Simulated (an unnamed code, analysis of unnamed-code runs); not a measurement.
# V_F (F centre) (−1) in a 64-atom cell of LiF (Fm-3m), part 2 of 2

Aim: the structure, spin and electronic states of V_F (F centre) in LiF (Fm-3m) with charge −1. The model is a cell of 64 host atoms with 1 F taken out.

unnamed code; plane-wave PAW DFT, r2SCAN; relaxation and single points of a defect supercell at fixed charge in a uniform background.

So far: The starting structure; Geometry, r2SCAN.

### Step 3. Single point

Level of this step: plane-wave PAW DFT, r2SCAN; single point of a charged defect supercell on the structure relaxed with r2SCAN (unnamed code).

This run also reports how far each state near the gap is spread.

Input file qm1.point/input.yaml:

```yaml
crystal:
  checkpoint: "../qm1.relax_smeared.run"
  host: checkpoint
total_charge: -1
basis:
  ecutwfc: 500
  xc_grid: 2
hamiltonian:
  xc: r2scan
kpoints:
  mp_grid: { grid: [1, 1, 1] }
scf:
  occupations: { method: fermi_dirac, width: 0.01 }
  max_iter: 60
output:
  forces: true
  eigenvalues: true
  charged_corrections:
    epsilon: 2.09
    static_epsilon: 9.0
    defect_position: [0.25, 0.5, 0.5]
  eigenstates: { localisation: true }
  populations: true
  band_densities: [{ bands: [v1, v1] }, { bands: [c1, c1] }]
  write_density: true
  write_potential: true
  volumetric_format: npy
checkpoint:
  read: "../qm1.relax_smeared.run"
  write: "../qm1.point.run"
  compress: false
  write_wavefunctions: false
  write_every: 100000
```

Run with:

```console
$ dft run input.yaml --threads 4 --pin off --max-ram 14131MiB --backend cpu --events-out ev --progress --plain --runs-dir out
```

Numbers of over 12 decimals in the logs are rounded to 6 here.

The log of the run:

```text
[...]
crystal.checkpoint: the structure is that of <dir>, a `relax` run, at its step 5: its result, under r2scan at a charge of -1 e; 63 atoms read, 0 with a starting moment; crystal.structure_sha256 for this input is
[...]
Crystal: 63 atoms, lattice volume = 508.030 Å³
Basis set: ecut = 500 eV, 12965 PW (Γ), exchange–correlation on 120×120×120 points (8 copies of the dense FFT grid, shifted against one another)
Bands: 220, of which v1, the nominal top of the filled ones, is band 157 counted from 1 (156 counted from 0)
Symmetry: 1 space group operations
[...]
k-points: 1
[...]
SCF iter   1: F=—  HF=-31763.745583 eV  |F-HF|=—  |Δ(HF+E_count)|=         —  Δρ=1.70e-6  dr2=1.28e-8  dr2_τ=1.37e-9  ethr=1.29e-11  ⟨swp⟩=3.0  Hψ=522  notcnv=0
[...]
SCF iter   2: F=-31763.745583 eV  HF=-31763.745583 eV  |F-HF|=1.31e-10  |Δ(HF+E_count)|=   2.08e-9  Δρ=1.06e-6  dr2=5.37e-9  dr2_τ=4.98e-10  ethr=4.08e-12  ⟨swp⟩=5.0  Hψ=783  notcnv=0
SCF 1 converged in 2 iterations: F = -31763.745583 eV  dr2 = 5.37e-9
[...]
SCF converged after 2 iterations
Free energy (F): -31763.745583 eV
[...]
Internal energy: -31763.745583 eV  (E = F + TS)
E sigma→0 (E₀):  -31763.745583 eV
Fermi energy:    9.448454 eV
[...]
--- Forces (eV/Å), atoms counted from 1 ---
  atom   1  Li     0.00178639     0.00007964    -0.00151918
  atom   2  Li     0.00348741     0.00628255     0.00427245
  [... 9 atoms left out ...]
  atom  12  Li    -0.00491256     0.00317599     0.00156588
  [... 1 atom left out ...]
  atom  14  F     -0.00143345    -0.00094053     0.00030829
  [... 1 atom left out ...]
  atom  16  F      0.00318063     0.00239942    -0.00299606
  [... 2 atoms left out ...]
  atom  19  Li    -0.00318447     0.00118462     0.00270920
  [... 5 atoms left out ...]
  atom  25  Li     0.00312187     0.00064841     0.00009997
  [... 1 atom left out ...]
  atom  27  Li    -0.00420912     0.00100083    -0.00145388
  atom  28  Li    -0.00346402    -0.00431070    -0.00175944
  atom  29  F      0.00206030    -0.00051197    -0.00085974
  [... 1 atom left out ...]
  atom  31  F      0.00221306    -0.00283817    -0.00189717
  [... 24 atoms left out ...]
  atom  56  Li    -0.00277935    -0.00156990     0.00072870
  [... 7 atoms left out ...]
  max |Σ_I F_I| component: 2.18e-3 eV/Å
--- Charged-cell corrections in eV (Makov–Payne, q = -1.000 e, ε = 2.090 of the electrons, 9.000 with the ions) ---
[...]
E_corr1          = +1.224947  (monopole, q²α_M/2εL)
  F Makov-Payne    = n/a  (the rows are of the electrons' constant alone; dft place-levels tells what screens the charge)
[...]
--- Band table (eV) ---
[...]
--- Löwdin populations: 63 sites ---
  site symbol       q [e]
     0     Li      2.2113
     1     Li      2.2091
  [... 9 atoms left out ...]
    11     Li      2.3766
  [... 1 atom left out ...]
    13      F      7.7511
  [... 1 atom left out ...]
    15      F      7.7511
  [... 2 atoms left out ...]
    18     Li      2.3766
  [... 5 atoms left out ...]
    24     Li      2.3761
  [... 1 atom left out ...]
    26     Li      2.3766
    27     Li      2.3766
    28      F      7.7511
  [... 1 atom left out ...]
    30      F      7.7511
  [... 24 atoms left out ...]
    55     Li      2.3769
  [... 7 atoms left out ...]
  spilling = 0.006675 (of n_electrons = 314.000000)
--- Band densities, each state counted as filled ---
  window                                       electrons  max residual (eV)  cut levels
  bands: [v1, v1]                               2.000000             2.3e-9           0
  bands: [c1, c1]                               2.000000             1.3e-5           0
```

It took 3.7 s on 4 threads of Arm Neoverse V2, shared host; peak memory 0.79 GiB; 13 s of CPU time.

From eigenstates.tsv, first k-point; energies on the run's zero. The participation number counts the atoms that a state is spread over, of 63; bands count from 0.

```csv
spin,band,energy (eV),occupation,participation,largest share on,share
both,151,0.188,2.00,17.6,F30,0.09
both,152,0.189,2.00,14.9,F16,0.10
both,153,0.372,2.00,30.2,F15,0.08
both,154,0.372,2.00,30.3,F62,0.08
both,155,0.372,2.00,30.0,F23,0.08
both,156,7.940,2.00,8.9,Li12,0.14
both,157,10.957,0.00,60.0,F62,0.03
both,158,12.243,0.00,19.3,Li27,0.08
both,159,12.244,0.00,19.4,Li19,0.09
both,160,12.245,0.00,19.4,Li28,0.09
both,161,12.403,0.00,45.2,F39,0.03
```

Under r2SCAN at the zone centre alone, the highest filled state is spread over 9 of 63 atoms, and the lowest empty one, 3.02 eV above it, is spread over 60 of 63 atoms.

Valence electrons by atom (Löwdin), nearest atoms first, with the excess over far atoms of the same element, which can also hold differences between inequivalent host sites (the log counts sites from 0):

```csv
atom,distance from the centre (Å),electrons,excess
Li27,1.92,2.377,0.166
Li12,1.92,2.377,0.166
Li25,1.92,2.376,0.165
Li28,1.92,2.377,0.166
Li56,1.92,2.377,0.166
Li19,1.92,2.377,0.166
F14,2.90,7.751,0.007
F29,2.90,7.751,0.007
```

Smooth density of the highest filled band in the ac plane at fractional y = 0.500, through the centre, with atoms of Li and F within 0.45 Å of it.

Values in Å⁻³, 12 rows by 16 columns, each cell a mean:
```
0.00 0.00 0.00 0.00 0.00 0.00 0.00 0.00 0.00 0.00 0.00 0.00 0.00 0.00 0.00 0.00
0.00 0.00 0.00 0.00 0.00 0.00 0.00 0.00 0.00 0.00 0.00 0.00 0.00 0.00 0.00 0.00
0.02 0.00 0.00 0.01 0.02 0.00 0.00 0.02 0.02 0.01 0.00 0.00 0.00 0.00 0.00 0.01
0.03 0.01 0.02 0.03 0.03 0.02 0.01 0.01 0.02 0.00 0.00 0.00 0.00 0.00 0.00 0.01
0.00 0.03 0.08 0.11 0.12 0.09 0.05 0.01 0.00 0.00 0.00 0.00 0.00 0.00 0.00 0.00
0.02 0.05 0.12 0.15 0.16 0.14 0.08 0.02 0.02 0.00 0.00 0.00 0.00 0.00 0.00 0.01
0.01 0.05 0.11 0.15 0.15 0.13 0.07 0.02 0.01 0.00 0.00 0.00 0.00 0.00 0.00 0.01
0.00 0.02 0.06 0.09 0.09 0.07 0.03 0.01 0.00 0.00 0.00 0.00 0.00 0.00 0.00 0.00
0.04 0.00 0.01 0.02 0.02 0.01 0.00 0.03 0.03 0.00 0.00 0.00 0.00 0.00 0.00 0.01
0.01 0.00 0.00 0.01 0.02 0.00 0.00 0.01 0.01 0.01 0.00 0.00 0.00 0.00 0.00 0.01
0.00 0.00 0.00 0.00 0.00 0.00 0.00 0.00 0.00 0.00 0.00 0.00 0.00 0.00 0.00 0.00
0.00 0.00 0.00 0.00 0.00 0.00 0.00 0.00 0.00 0.00 0.00 0.00 0.00 0.00 0.00 0.00
```
Columns run along a (8.0 Å), rows up along c (8.0 Å). Atoms in or near the plane, at fractional coordinates: Li at (0.00, 0.00), Li at (0.25, 0.26), F at (0.99, 0.24), F at (0.25, 0.00), Li at (0.01, 0.50), Li at (0.25, 0.74), F at (0.99, 0.76), Li at (0.50, 0.00), Li at (0.75, 0.25), F at (0.51, 0.24), F at (0.75, 0.00), Li at (0.49, 0.50), Li at (0.75, 0.75), F at (0.51, 0.76) and more.

Smooth density of the lowest empty band in the ac plane at fractional y = 0.500, through the centre, with atoms of Li and F within 0.45 Å of it.

Values in units of 1e-2 Å⁻³, 12 rows by 16 columns, each cell a mean:
```
0.4 0.5 0.4 1.0 1.9 0.3 0.6 0.4 0.3 0.1 0.1 0.3 0.6 0.1 0.1 0.2
0.2 0.5 0.8 0.7 0.7 0.8 0.7 0.3 0.1 0.1 0.2 0.1 0.1 0.2 0.1 0.1
1.3 0.1 0.4 0.5 0.5 0.5 0.2 0.3 2.9 0.6 0.1 0.3 0.7 0.1 0.1 2.4
0.1 0.0 0.0 0.4 0.7 0.1 0.0 0.1 0.3 0.2 0.5 0.4 0.4 0.5 0.3 0.3
0.1 0.1 0.2 0.5 0.6 0.4 0.1 0.0 0.3 0.8 0.7 0.3 0.3 0.6 0.8 0.5
0.4 0.5 0.6 0.8 0.9 0.7 0.5 0.6 0.4 0.9 0.4 2.0 3.8 0.4 0.8 0.7
0.2 0.3 0.5 0.7 0.8 0.6 0.4 0.3 0.3 0.9 0.4 1.0 2.0 0.3 0.9 0.6
0.0 0.0 0.2 0.4 0.6 0.3 0.1 0.0 0.2 0.6 0.8 0.5 0.4 0.7 0.7 0.4
0.4 0.0 0.1 0.3 0.6 0.1 0.0 0.1 1.1 0.3 0.3 0.4 0.6 0.3 0.2 1.0
1.0 0.2 0.6 0.7 0.7 0.7 0.4 0.3 2.2 0.4 0.1 0.2 0.4 0.1 0.1 1.8
0.2 0.6 0.7 0.5 0.4 0.6 0.8 0.3 0.1 0.1 0.2 0.1 0.1 0.1 0.2 0.1
0.6 0.4 0.3 2.0 3.8 0.4 0.5 0.4 0.7 0.1 0.1 0.6 1.2 0.1 0.1 0.4
```
Columns run along a (8.0 Å), rows up along c (8.0 Å). Atoms in or near the plane, at fractional coordinates: Li at (0.00, 0.00), Li at (0.25, 0.26), F at (0.99, 0.24), F at (0.25, 0.00), Li at (0.01, 0.50), Li at (0.25, 0.74), F at (0.99, 0.76), Li at (0.50, 0.00), Li at (0.75, 0.25), F at (0.51, 0.24), F at (0.75, 0.00), Li at (0.49, 0.50), Li at (0.75, 0.75), F at (0.51, 0.76) and more.

Valence density in the ac plane at fractional y = 0.500, through the centre, with atoms of Li and F within 0.45 Å of it. It is the smooth field of the valence electrons, not physical close to the nuclei.

Values in units of 1e0 e/Å³, 12 rows by 16 columns, each cell a mean:
```
2.2 0.2 0.4 3.2 4.9 1.1 0.1 1.2 2.2 0.2 0.4 3.2 4.9 1.1 0.1 1.1
0.8 0.2 0.1 0.2 0.3 0.1 0.1 0.5 0.9 0.3 0.1 0.2 0.3 0.1 0.2 0.7
7.8 1.4 0.1 1.8 3.5 0.3 0.5 4.6 9.1 2.4 0.2 2.2 4.2 0.4 0.9 6.5
3.7 0.7 0.1 1.6 3.0 0.3 0.3 2.2 4.3 1.2 0.2 1.2 2.2 0.2 0.5 3.1
0.2 0.1 0.1 0.1 0.1 0.1 0.1 0.2 0.2 0.1 0.1 0.5 0.6 0.2 0.1 0.2
4.6 0.7 0.1 0.2 0.2 0.1 0.2 3.0 3.6 0.2 0.6 5.1 7.8 1.7 0.2 1.5
2.4 0.4 0.1 0.1 0.2 0.1 0.1 1.5 1.8 0.2 0.4 3.2 4.9 1.1 0.1 0.8
0.4 0.2 0.1 0.2 0.2 0.1 0.1 0.3 0.5 0.2 0.1 0.2 0.3 0.1 0.1 0.4
6.5 1.2 0.2 2.6 4.8 0.5 0.4 3.8 7.4 2.0 0.2 2.2 4.2 0.4 0.8 5.3
5.3 1.0 0.1 0.8 1.5 0.2 0.4 3.1 6.2 1.7 0.2 1.1 2.2 0.3 0.7 4.4
0.4 0.1 0.1 0.5 0.6 0.2 0.1 0.3 0.4 0.2 0.1 0.5 0.6 0.2 0.1 0.3
4.2 0.4 0.6 5.1 7.8 1.7 0.2 2.3 4.2 0.4 0.6 5.1 7.8 1.7 0.2 2.2
```
Columns run along a (8.0 Å), rows up along c (8.0 Å). Atoms in or near the plane, at fractional coordinates: Li at (0.00, 0.00), Li at (0.25, 0.26), F at (0.99, 0.24), F at (0.25, 0.00), Li at (0.01, 0.50), Li at (0.25, 0.74), F at (0.99, 0.76), Li at (0.50, 0.00), Li at (0.75, 0.25), F at (0.51, 0.24), F at (0.75, 0.00), Li at (0.49, 0.50), Li at (0.75, 0.75), F at (0.51, 0.76) and more.

From the caveats of place-levels on the r2SCAN run of this state at the zone centre alone, each cut to its opening words:

- charge −1: its only k-point is the zone centre, where a defect's energies can be off by tenths of an eV or more

### Step 4. Results

| Quantity | Value |
| --- | --- |
| charge | −1 |
| total moment | none, the run has no spin polarisation |
| energy gained in the first finished relaxation of this state as set up | 1.06 eV, from the randomly displaced start |
| largest displacement from the ideal sites | 0.08 Å |
| atoms nearest to the centre | Li 1.92, Li 1.92, Li 1.92, Li 1.92, Li 1.92, Li 1.92 Å |
| correction by place-levels, image charge and alignment (r2SCAN) | 0.44 eV |
| highest filled state at the first k-point | spread over 9 of 63 atoms |
| lowest empty state at the first k-point | 3.02 eV above it, spread over 60 of 63 atoms |

What this shows: At charge −1 the cell relaxes by 1.06 eV from its start (a figure that depends in part on that start) in its first finished relaxation; after the last one (r2SCAN) atoms stand up to 0.08 Å from the ideal sites; at the first k-point the highest filled state is spread over 9 of 63 atoms and the lowest empty one lies 3.02 eV above it. place-levels (r2SCAN) holds charge −1 at 0 μB, and puts (0/−1) at 8.19 eV above the valence top, with a gap of 10.33 eV. The energy fell by 1.063 eV from the randomly displaced start; against the sites as typed, F60 ends farthest off, by 0.08 Å, once the mean shift is taken out. Against a neutral run at the same places, place-levels reads the difference in charge as narrow (0.72 Å where it is widest against the cell, wide from 1.38 Å); the carrier so read can be that of either run. Limits: sampling at the zone centre alone can move energies of charged and open-shell states by tenths of an eV or more in cells of this size; the images are only 8.0 Å apart; r2SCAN makes the gap too small and tends to spread out bound carriers.

[Logs are printed without paths, hosts, clocks, repeated set-up lines and the standing remarks that a program may print on its own settings, such as how far it seeks lower states.]

[Hosts, paths, dates, database ids (printed as entryN), source tags and the programs' standing remarks are cut or masked in the printed files.]

[A defect's name tells the site on which it was built; relaxed atoms can leave that site.]

[For some hosts the program warned that the k-mesh of the response run may be too coarse for force constants and the static dielectric constant; such warnings are not shown here.]
